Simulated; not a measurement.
**Formation energy and levels of the substitutional impurity Au_Mg in MgF2 (P4_2/mnm)**

Charge states of Au_Mg in MgF2 (P4_2/mnm), set against the band edges. Model: a cell of 72 host atoms with 1 Mg taken out and 1 Au put in.

Main program and level: unnamed code; place-levels on PBEsol runs: charge-transition levels and formation energies with image-charge correction and potential alignment at the atomic sites; PAW set soft_1.

### 1. Starting point

The cell holds 72 atoms: 23 Mg, 48 F and 1 Au. Cell: a = 9.279 Å, b = 9.279 Å, c = 9.191 Å, α = 90.0°, β = 90.0°, γ = 90.0°. It derives from MgF2 (space group P4_2/mnm). Nearest the centre at fractional (0.500, 0.500, 0.667): Au68 at 0.00 Å, F15 at 1.99 Å, F71 at 1.99 Å, F28 at 2.00 Å, F54 at 2.00 Å, F34 at 2.00 Å, F48 at 2.00 Å, Mg62 at 3.06 Å.

As a file:

```xyz
72
Lattice="9.2787 0.0000 0.0000 0.0000 9.2787 0.0000 0.0000 0.0000 9.1909" Properties=species:S:1:pos:R:3 pbc="T T T"
Mg    2.3197    2.3197    1.5318
Mg    0.0000    0.0000    0.0000
F     3.2315    3.2315    0.0000
F     3.7276    0.9118    1.5318
F     1.4079    1.4079    0.0000
F     0.9118    3.7276    1.5318
Mg    2.3197    2.3197    4.5955
Mg    0.0000    0.0000    3.0636
F     3.2315    3.2315    3.0636
F     3.7276    0.9118    4.5955
F     1.4079    1.4079    3.0636
F     0.9118    3.7276    4.5955
Mg    2.3197    2.3197    7.6591
Mg    0.0000    0.0000    6.1273
F     3.2315    3.2315    6.1273
F     3.7276    0.9118    7.6591
F     1.4079    1.4079    6.1273
F     0.9118    3.7276    7.6591
Mg    2.3197    6.9591    1.5318
Mg    0.0000    4.6394    0.0000
F     3.2315    7.8709    0.0000
F     3.7276    5.5512    1.5318
F     1.4079    6.0472    0.0000
F     0.9118    8.3669    1.5318
Mg    2.3197    6.9591    4.5955
Mg    0.0000    4.6394    3.0636
F     3.2315    7.8709    3.0636
F     3.7276    5.5512    4.5955
F     1.4079    6.0472    3.0636
F     0.9118    8.3669    4.5955
Mg    2.3197    6.9591    7.6591
Mg    0.0000    4.6394    6.1273
F     3.2315    7.8709    6.1273
F     3.7276    5.5512    7.6591
F     1.4079    6.0472    6.1273
F     0.9118    8.3669    7.6591
Mg    6.9591    2.3197    1.5318
Mg    4.6394    0.0000    0.0000
F     7.8709    3.2315    0.0000
F     8.3669    0.9118    1.5318
F     6.0472    1.4079    0.0000
F     5.5512    3.7276    1.5318
Mg    6.9591    2.3197    4.5955
Mg    4.6394    0.0000    3.0636
F     7.8709    3.2315    3.0636
F     8.3669    0.9118    4.5955
F     6.0472    1.4079    3.0636
F     5.5512    3.7276    4.5955
Mg    6.9591    2.3197    7.6591
Mg    4.6394    0.0000    6.1273
F     7.8709    3.2315    6.1273
F     8.3669    0.9118    7.6591
F     6.0472    1.4079    6.1273
F     5.5512    3.7276    7.6591
Mg    6.9591    6.9591    1.5318
Mg    4.6394    4.6394    0.0000
F     7.8709    7.8709    0.0000
F     8.3669    5.5512    1.5318
F     6.0472    6.0472    0.0000
F     5.5512    8.3669    1.5318
Mg    6.9591    6.9591    4.5955
Mg    4.6394    4.6394    3.0636
F     7.8709    7.8709    3.0636
F     8.3669    5.5512    4.5955
F     6.0472    6.0472    3.0636
F     5.5512    8.3669    4.5955
Mg    6.9591    6.9591    7.6591
Au    4.6394    4.6394    6.1273
F     7.8709    7.8709    6.1273
F     8.3669    5.5512    7.6591
F     6.0472    6.0472    6.1273
F     5.5512    8.3669    7.6591
```

Screening for the image-charge correction: ε∞ = (2.03, 2.03, 2.06), ε0 = (5.73, 5.73, 4.84), from a response run on this crystal (DFPT, PBEsol) at that run's own cell.

The cell's shortest repeat is 9.2 Å.

### 2. Charge states

Levels follow from differences of total energies between charge states, each relaxed by itself.

Each atom starts 0.05 Å or so off its site in a random direction: a symmetric start keeps its symmetry, and would miss off-centre moves and Jahn–Teller distortions. Forces are taken at one point at (¼, ¼, ¼). The cell holds 1 electron more than the neutral one, with a uniform background that keeps it neutral on the whole.

The sampling was tested on the host first: at the k-points planned (1x1x1 shifted 0.25 0.25 0.25) its energy lies 0.000 eV an atom from the dense-mesh value, under the bound of 0.02 eV set for this test; that bounds the host's error, not the defect's.

One state's input; the others differ in charge, spin, start and seed, and in occupations where the table says so.

The input, qm1.relax/input.yaml:

```yaml
crystal:
  lattice:
    - [4.63936861, 0.0, 0.0]
    - [0.0, 4.63936861, 0.0]
    - [0.0, 0.0, 3.06364118]
  atoms:
    - { symbol: Mg, position: [0.5, 0.5, 0.5] }
    - { symbol: Mg, position: [0.0, 0.0, 0.0] }
    - { symbol: F, position: [0.69653738, 0.69653738, 0.0] }
    - { symbol: F, position: [0.80346262, 0.19653738, 0.5] }
    - { symbol: F, position: [0.30346262, 0.30346262, 0.0] }
    - { symbol: F, position: [0.19653738, 0.80346262, 0.5] }
  supercell: [2, 2, 3]
  defects: [{ substitution: { at: 67, symbol: Au } }]
total_charge: -1
basis:
  ecutwfc: 420
  xc_grid: 2
hamiltonian:
  xc: pbesol
  pseudopotentials: { kind: paw, paw: { folder: soft_1 }, xc_functional: pbe }
kpoints:
  mp_grid: { grid: [1, 1, 1], shift: [0.25, 0.25, 0.25] }
scf:
  occupations: { method: fixed }
  max_iter: 60
output:
  forces: true
  charged_corrections: { epsilon: [2.03, 2.03, 2.06], static_epsilon: [5.73, 5.73, 4.84] }
relax:
  f_tol: 0.02
  max_steps: 80
  random_displacement: { amplitude: 0.05, seed: 6370 }
checkpoint:
  write: "../qm1.relax.run"
  compress: false
  write_wavefunctions: true
  write_every: 100000
```

Launch:

```bash
dft run input.yaml --threads 4 --pin off --max-ram 15073MiB --backend cpu --events-out ev --progress --plain --runs-dir out
```

The relaxed structure is kept and the sampling changed to a 2×2×2 shifted mesh.

The run of this state that the levels use, under PBEsol:

The input, qm1.point/input.yaml:

```yaml
crystal:
  checkpoint: "../qm1.relax.run"
  host: checkpoint
total_charge: -1
basis:
  ecutwfc: 420
  xc_grid: 2
hamiltonian:
  xc: pbesol
  pseudopotentials: { kind: paw, paw: { folder: soft_1 }, xc_functional: pbe }
kpoints:
  mp_grid: { grid: [2, 2, 2], shift: [0.5, 0.5, 0.5] }
scf:
  occupations: { method: fermi_dirac, width: 0.01 }
  max_iter: 60
output:
  forces: true
  eigenvalues: true
  charged_corrections:
    epsilon: [2.03, 2.03, 2.06]
    static_epsilon: [5.73, 5.73, 4.84]
    defect_position: [0.5, 0.5, 0.666667]
  eigenstates: { localisation: true }
  populations: true
  band_densities: [{ bands: [v1, v1] }, { bands: [c1, c1] }]
  write_density: true
  write_potential: true
  volumetric_format: npy
  elf: true
checkpoint:
  read: "../qm1.relax.run"
  write: "../qm1.point.run"
  compress: false
  write_wavefunctions: false
  write_every: 100000
```

Relaxations under PBEsol at one point at (¼, ¼, ¼); times on 4 threads of Arm Neoverse V1, shared host:

```csv
charge,moment (μB),occupations,outcome,steps,largest displacement against the far atoms (Å),time
−1,0,fixed,converged,7,0.45,2 min
0,1,fixed,converged,7,0.40,4.7 min
+1,0,fixed,not converged,1,-,1.7 min
+1,0,fermi-dirac,converged,8,0.39,2.4 min
+1,2,fixed,converged,5,0.11,2.2 min
```

Single points under PBEsol at a 2×2×2 shifted mesh; times on 4 threads of Arm Neoverse V1, shared host:

```csv
charge,moment (μB),occupations,outcome,time
−1,0,fermi-dirac,converged,85 s
0,1,fermi-dirac,converged,3.1 min
+1,0,fermi-dirac,converged,91 s
+1,2,fermi-dirac,converged,90 s
```

Distances (Å) from Au68 to the nearest atoms after relaxation with PBEsol:

```csv
charge,moment (μB),1.,2.,3.,4.,5.,6.
−1,0,F 2.17,F 2.17,F 2.44,F 2.44,F 2.45,F 2.45
0,1,F 2.09,F 2.09,F 2.17,F 2.17,F 2.39,F 2.39
+1,0,F 1.96,F 1.96,F 1.97,F 1.97,F 2.39,F 2.39
+1,2,F 2.08,F 2.08,F 2.11,F 2.11,F 2.11,F 2.11
```

### 3. Placing the levels, PBEsol

A charged cell interacts with its images and the background, and its potential has another zero than the host's. place-levels removes the first by a point-charge model, screened by the static dielectric constant since the ions have relaxed around the charge, and the second by comparing potentials at atoms far from the defect.

The host is a run of the defect-free crystal in the same cutoffs, grids and k-points, so that basis and sampling errors cancel in part in the differences. Its band edges come from a run of the primitive cell that searches the zone for them. The host is run in a cell of 18 atoms on a matching mesh. Chemical potentials are energies per atom of Mg (hcp) and Au (fcc), run with the same functional and cutoff.

The input, levels.point.yaml:

```yaml
host:
  run: host.point.run
  levels_from: { run: edges.point.run }
states: [qm1.point.run, q0_M1.point.run, qp1.point.run, qp1_M2.point.run]
geometry_from:
  qm1.point.run: qm1.relax.run
  q0_M1.point.run: q0_M1.relax.run
  qp1.point.run: qp1.relax_smeared.run
  qp1_M2.point.run: qp1_M2.relax.run
  host.point.run: host.relax.run
chemical_potentials:
  Mg:
    energy: -1912.054729
    dataset: "<sha256 of the dataset>"
  Au:
    energy: -13008.841275
    dataset: "<sha256 of the dataset>"
epsilon: [2.03, 2.03, 2.06]
static_epsilon: [5.73, 5.73, 4.84]
vertical:
  - { from: qm1.point.run, to: qm1.point_neutral.run }
  - { from: qp1.point.run, to: qp1.point_neutral.run }
  - { from: qp1_M2.point.run, to: qp1_M2.point_neutral.run }
```

Launch:

```bash
dft place-levels levels.point.yaml -- --threads 4 --pin off --max-ram 15073MiB
```

Numbers of over 12 decimals in the logs are rounded to 6 here.

The program printed:

```text
[... repeated set-up lines and file paths are left out, and long positions are rounded to six places ...]
(+1/0) 1.712 eV above the valence edge, 5.175 eV under the conduction edge
(0/-1) 3.856 eV above the valence edge, 3.031 eV under the conduction edge
formation energy of charge +1: +7.795 eV with the Fermi level at the valence edge
formation energy of charge 0: +9.506 eV with the Fermi level at the valence edge
formation energy of charge -1: +13.362 eV with the Fermi level at the valence edge
vertical -1 to 0: no energy, since no alignment is typed
  the change from vertical[0].from (qm1.point.run) to vertical[0].to (qm1.point_neutral.run): by its potential at epsilon [2.03, 2.03, 2.06] it stands at 0.500 0.499 0.667, with an rms radius of about 1.9 Å (1.0 1.0 1.2 Å across the planes of the cell's [...]
vertical +1 to 0: no energy, since no alignment is typed
  the change from vertical[1].from (qp1.point.run) to vertical[1].to (qp1.point_neutral.run): by its potential at epsilon [2.03, 2.03, 2.06] it stands at 0.500 0.500 0.667, with an rms radius of about 1.8 Å (1.1 1.1 1.0 Å across the planes of the cell's [...]
vertical +1 to 0: no energy, since no alignment is typed
  the change from vertical[2].from (qp1_M2.point.run) to vertical[2].to (qp1_M2.point_neutral.run): by its potential at epsilon [2.03, 2.03, 2.06] it stands at 0.500 0.500 0.667, with an rms radius of about 1.9 Å (1.0 1.0 1.3 Å across the planes of the cell's [...]
  edges by pbesol of host.levels_from (edges.point.run), its mesh sampled to repeats of 27.57 Å (the valence edge +0.099 eV and the conduction edge -0.585 eV from those of the host's own run), gap 6.887 eV; the host is sampled to repeats of 26.12 Å
  the defect's cells are sampled to repeats of 26.12 Å, like sampling
  charge +1: -95521.9690 eV with its correction of +0.688 eV, at epsilon [5.73, 5.73, 4.84], aligned at sites: +0.2811 eV, mean over 37 atomic sites at or beyond 4.60 Å from the defect at [0.5000, 0.5000, 0.6667], with +0.000000 for the charge's moments and [...]
  charge 0: +0.000 eV for its dipole among its images, +0.000 omitted
  charge -1: -95511.9914 eV with its correction of +0.132 eV, at epsilon [5.73, 5.73, 4.84], aligned at sites: +0.2746 eV, mean over 37 atomic sites at or beyond 4.60 Å from the defect at [0.5000, 0.5000, 0.6667], with -0.058907 for the charge's moments and [...]
  charge +1: states[2] (qp1.point.run) stands 0.063 eV higher, with a moment of 0.00 μB against 2.00
  of states[3] (qp1_M2.point.run): its alignment with the host at atomic sites is doubtful: the mean over the far sites moves by +0.0759 eV from their farther parts to their nearer, more than 0.05 eV. [...]
  of states[1] (q0_M1.point.run): its alignment with the host at atomic sites is doubtful: the mean over the far sites moves by +0.0798 eV from their farther parts to their nearer, more than 0.05 eV. [...]
  of states[0] (qm1.point.run): its alignment with the host at atomic sites is doubtful: the mean over the far sites moves by +0.1006 eV from their farther parts to their nearer, more than 0.05 eV. [...]
  of states[2] (qp1.point.run): its alignment with the host at atomic sites is doubtful: the mean over the far sites moves by +0.1276 eV from their farther parts to their nearer, more than 0.05 eV. [...]
  of vertical[1].from (qp1.point.run): its displacements don't fall off away from the defect: farther atoms stand 0.024 Å off the host's places. [...]
  of vertical[1].to (qp1.point_neutral.run): its displacements don't fall off away from the defect: farther atoms stand 0.024 Å off the host's places. [...]
  of vertical[2].from (qp1_M2.point.run): its displacements don't fall off away from the defect: farther atoms stand 0.022 Å off the host's places. [...]
  vertical[2].to (qp1_M2.point_neutral.run): levels filled in part (TS 0.011 eV): its energy is of no whole electron's
  of vertical[2].to (qp1_M2.point_neutral.run): its displacements don't fall off away from the defect: farther atoms stand 0.022 Å off the host's places. [...]
```

Elapsed: 0.5 s, on 4 threads of Arm Neoverse V1, shared host.

Levels between the charges placed, in eV above the valence top:

```csv
,gap (eV),(+1/0),(0/−1)
PBEsol,6.89,1.71,3.86
```

Corrections by state:

```csv
charge,moment (μB),image terms and alignment (eV),band filling (eV),ε used,"over the lowest of its charge, as the program ranks them, band filling apart (eV)"
+1,2.0,0.688,-,"principal values (4.84, 5.73, 5.73)",0.000
0,1.0,0.000,-,-,0.000
−1,0.0,0.132,-,"principal values (4.84, 5.73, 5.73)",0.000
+1,0.0,0.698,-,"principal values (4.84, 5.73, 5.73)",0.063
```

The charged structures listed were also run neutral, and place-levels reads from each pair, by the potential or the spins, how wide the charge is by which they differ; that can be the carrier of either run.

```csv
charge,rms radius (Å),spread where it is widest against the cell (Å),wide from (Å),reading
+1,1.9,1.31,1.59,narrow
−1,1.9,1.15,1.59,narrow
```

The neutral runs of these pairs need not share the spin of the lowest neutral state, and very wide values only mean spread over the cell.

From the program's caveats on the states, each cut to its opening words:

- charge +1 (2 μB): its alignment with the host at atomic sites is doubtful: the mean over the far sites moves by +0.0759 eV from their farther parts to their nearer, more than [...]
- charge +1 (2 μB): its displacements don't fall off away from the defect: farther atoms stand 0.022 Å off the host's places
- charge +1 (2 μB), 0 (1 μB): flagged: stability check not made
- charge 0 (1 μB): its alignment with the host at atomic sites is doubtful: the mean over the far sites moves by +0.0798 eV from their farther parts to their nearer, more than [...]
- charge 0 (1 μB): its displacements don't fall off away from the defect: farther atoms stand 0.012 Å off the host's places
- charge −1: its alignment with the host at atomic sites is doubtful: the mean over the far sites moves by +0.1006 eV from their farther parts to their nearer, more than [...]
- charge −1: the far atoms show a dipole or second moment of the defect's charge, for which the correction takes or leaves out 0.059 eV: further moments aren't read, and [...]
- charge +1: its alignment with the host at atomic sites is doubtful: the mean over the far sites moves by +0.1276 eV from their farther parts to their nearer, more than [...]
- charge +1: its displacements don't fall off away from the defect: farther atoms stand 0.024 Å off the host's places

The host's formation energy from the elements is -3.531 eV per atom; it sets how far the chemical potentials can move.

Limit set by the element alone; other compounds of these elements are not counted. Chemical potentials from the elements' reference states: F 0.00 eV, Mg -10.59 eV, Au 0.00 eV. Formation energies (F-rich), with the Fermi level at the valence top and at the conduction bottom (gap 6.89 eV):

```csv
charge,at valence top (eV),at conduction bottom (eV),correction included (eV)
+1,-2.80,4.09,0.69
0,-1.09,-1.09,0.00
−1,2.77,-4.12,0.13
```

Fermi level (eV), lowest formation energy (eV) and a bar from the least value:
```
     0.00      -2.80 #############
     0.63      -2.17 ###################
     1.25      -1.55 #########################
     1.88      -1.09 ##############################
     2.50      -1.09 ##############################
     3.13      -1.09 ##############################
     3.76      -1.09 ##############################
     4.38      -1.62 #########################
     5.01      -2.24 ###################
     5.64      -2.87 ############
     6.26      -3.49 ######
     6.89      -4.12
```

Limit set by the element alone; other compounds of these elements are not counted. Chemical potentials from the elements' reference states: Mg 0.00 eV, F -5.30 eV, Au 0.00 eV. Formation energy by charge state (Mg-rich; gap 6.89 eV):

```csv
charge,at valence top (eV),at conduction bottom (eV),correction included (eV)
+1,7.79,14.68,0.69
0,9.51,9.51,0.00
−1,13.36,6.47,0.13
```

```
Fermi level (eV)  lowest formation energy (eV)
            0.00                          7.79
            0.63                          8.42
            1.25                          9.05
            1.88                          9.51
            2.50                          9.51
            3.13                          9.51
            3.76                          9.51
            4.38                          8.98
            5.01                          8.35
            5.64                          7.73
            6.26                          7.10
            6.89                          6.47
```

### 4. Summary of results

* gap of the host: 6.89 eV (PBEsol)
* level (plus 1/0): 1.71 eV above the valence top
* level (0/minus 1): 3.86 eV above the valence top
* lowest of the charges placed, just above the valence top (0.02 eV): +1
* lowest of the charges placed, just below the conduction bottom (0.02 eV): −1
* lowest formation energy at mid-gap of the charges run, F-rich: -1.09 eV
* lowest formation energy at mid-gap of the charges run, Mg-rich: 9.51 eV

What this shows: Of the charges placed (−1, 0 and +1), the lowest changes at 1.71 eV (+1/0) and 3.86 eV (0/−1) above the valence top, in a gap of 6.89 eV. Charges above +1 and below −1 were not placed, so these runs say nothing of levels that involve them. States placed: +1 at 2 μB and 0 μB; 0 at 1 μB; −1 at 0 μB. Other spin states or structures, where not listed, weren't placed. Au is taken at its element; compounds, which aren't counted here, bound the chemical potentials and would shift these formation energies. The lowest formation energy (F-rich) is negative across the gap, so the defect would form by itself: these chemical potentials lie beyond what competing compounds allow, or the host is unstable against it. The program doubts the alignment of potentials for at least one state, a sign that the cell is small. What this leaves open: PBEsol makes the gap too small and tends to spread out bound carriers; where a gas molecule sets a chemical potential or the host's formation energy, its binding is uncorrected; spin–orbit coupling, which can matter with heavy atoms, is left out.

[Logs are printed without paths, hosts, clocks, repeated set-up lines and the standing remarks that a program may print on its own settings, such as how far it seeks lower states.]

[Hosts, paths, dates, database ids (printed as entryN), source tags and the programs' standing remarks are cut or masked in the printed files.]

[Where a table of states has a column of steps, it counts the stored structures, which are thinned; the runs took as many ionic steps or more.]

[A defect's name tells the site on which it was built; relaxed atoms can leave that site.]

[For some hosts the program warned that the k-mesh of the response run may be too coarse for force constants and the static dielectric constant; such warnings are not shown here.]
